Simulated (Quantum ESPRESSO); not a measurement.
The O K edge of atom 5 in Ca3SnO (Pm-3m), with 6 Ca at 2.42 Å (octahedral, site symmetry m-3m), was computed in 2 ways: excited-electron core hole (neutral cell) and no core hole. Program and functional: Quantum ESPRESSO XSpectra, LDA, Lorentzian half width 0.3 eV up to 4 eV, rising linearly to 2.5 eV at 25 eV; cells of 5 and 10 atoms (the run without a hole in the smaller).

Each run is counted from its own lowest empty level or Fermi level and scaled to a mean of 1 over its first 20 eV.

| E (eV) | run 1 | run 2 |
| --- | --- | --- |
| -2.0 | 0.07 | 0.04 |
| -1.0 | 0.15 | 0.06 |
| 0.0 | 0.86 | 0.15 |
| 1.0 | 1.69 | 0.70 |
| 2.0 | 1.31 | 1.39 |
| 3.0 | 1.36 | 1.31 |
| 4.0 | 2.42 | 0.91 |
| 5.0 | 1.49 | 2.28 |
| 6.0 | 0.89 | 2.16 |
| 7.0 | 0.94 | 1.28 |
| 8.0 | 0.64 | 1.34 |
| 9.0 | 0.58 | 0.87 |
| 10.0 | 0.61 | 0.71 |
| 11.0 | 0.63 | 0.66 |
| 12.0 | 0.71 | 0.67 |
| 13.0 | 0.81 | 0.71 |
| 14.0 | 0.84 | 0.77 |
| 15.0 | 0.83 | 0.79 |
| 16.0 | 0.81 | 0.76 |
| 17.0 | 0.79 | 0.76 |
| 18.0 | 0.81 | 0.77 |
| 19.0 | 0.84 | 0.77 |
| 20.0 | 0.85 | 0.79 |
| 21.0 | 0.82 | 0.80 |
| 22.0 | 0.79 | 0.79 |
| 23.0 | 0.76 | 0.76 |
| 24.0 | 0.73 | 0.74 |
| 25.0 | 0.72 | 0.72 |
| 26.0 | 0.71 | 0.71 |
| 27.0 | 0.71 | 0.70 |
| 28.0 | 0.71 | 0.69 |
| 29.0 | 0.70 | 0.69 |
| 30.0 | 0.69 | 0.70 |
| 31.0 | 0.66 | 0.70 |
| 32.0 | 0.62 | 0.68 |

Q: Which run is which?

Run 1: excited-electron core hole (neutral cell) (area from −2 to 6 eV 9.7, main maxima 0.7 eV (1.74), 1.7 eV (1.49), 3.6 eV (2.61) and 6.6 eV (1.07)). Run 2: no core hole (area from −2 to 6 eV 8.0, main maxima 2.1 eV (1.42), 3.1 eV (1.38), 5.4 eV (2.50) and 7.8 eV (1.40)). With each curve scaled to its own mean, the area from −2 to 6 eV with the hole is 9.7 against 8.0, and the centre of weight from −1 to 20 eV moves by -0.5 eV: the hole pulls the absorber's empty states down.

Measured cost of this study's runs, whether or not they are used above (LDA, Ca3SnO, cutoff 50 Ry), on shared hosts:

| program | run | atoms | k-mesh | core hole | hardware | wall time |
| --- | --- | --- | --- | --- | --- | --- |
| Quantum ESPRESSO's pw.x | SCF | 5 | 6×6×6 | – | 4 MPI ranks of Arm Neoverse V2 | 25 s |
| Quantum ESPRESSO's xspectra.x | a stored spectrum broadened anew | 5 | 6×6×6 | – | 1 thread of Arm Neoverse V2 | 2.4 s |
| Quantum ESPRESSO's pw.x | SCF | 10 | 5×5×5 | XCH | 4 MPI ranks of Arm Neoverse V2 | 70 s |
| Quantum ESPRESSO's xspectra.x | a stored spectrum broadened anew | 10 | 6×6×6 | XCH | 1 thread of Arm Neoverse V2 | 2.7 s |

Each time is that of one step. Some steps read the files of earlier runs, which need not all be listed here.

[Hosts, paths, dates, database ids (printed as entryN), source tags and the programs' standing remarks are cut or masked in the printed files.]

[Lists of maxima count a maximum above −3 eV only where it reaches 4 % of the highest in the window and stands out from its surroundings by 2 % of it (1.5 % where it reaches 55 %); shoulders and weaker maxima are passed over, and of the rest the first, up to two pre-edge ones and the few strongest are named.]

[This study's Quantum ESPRESSO runs used version 7.5.]
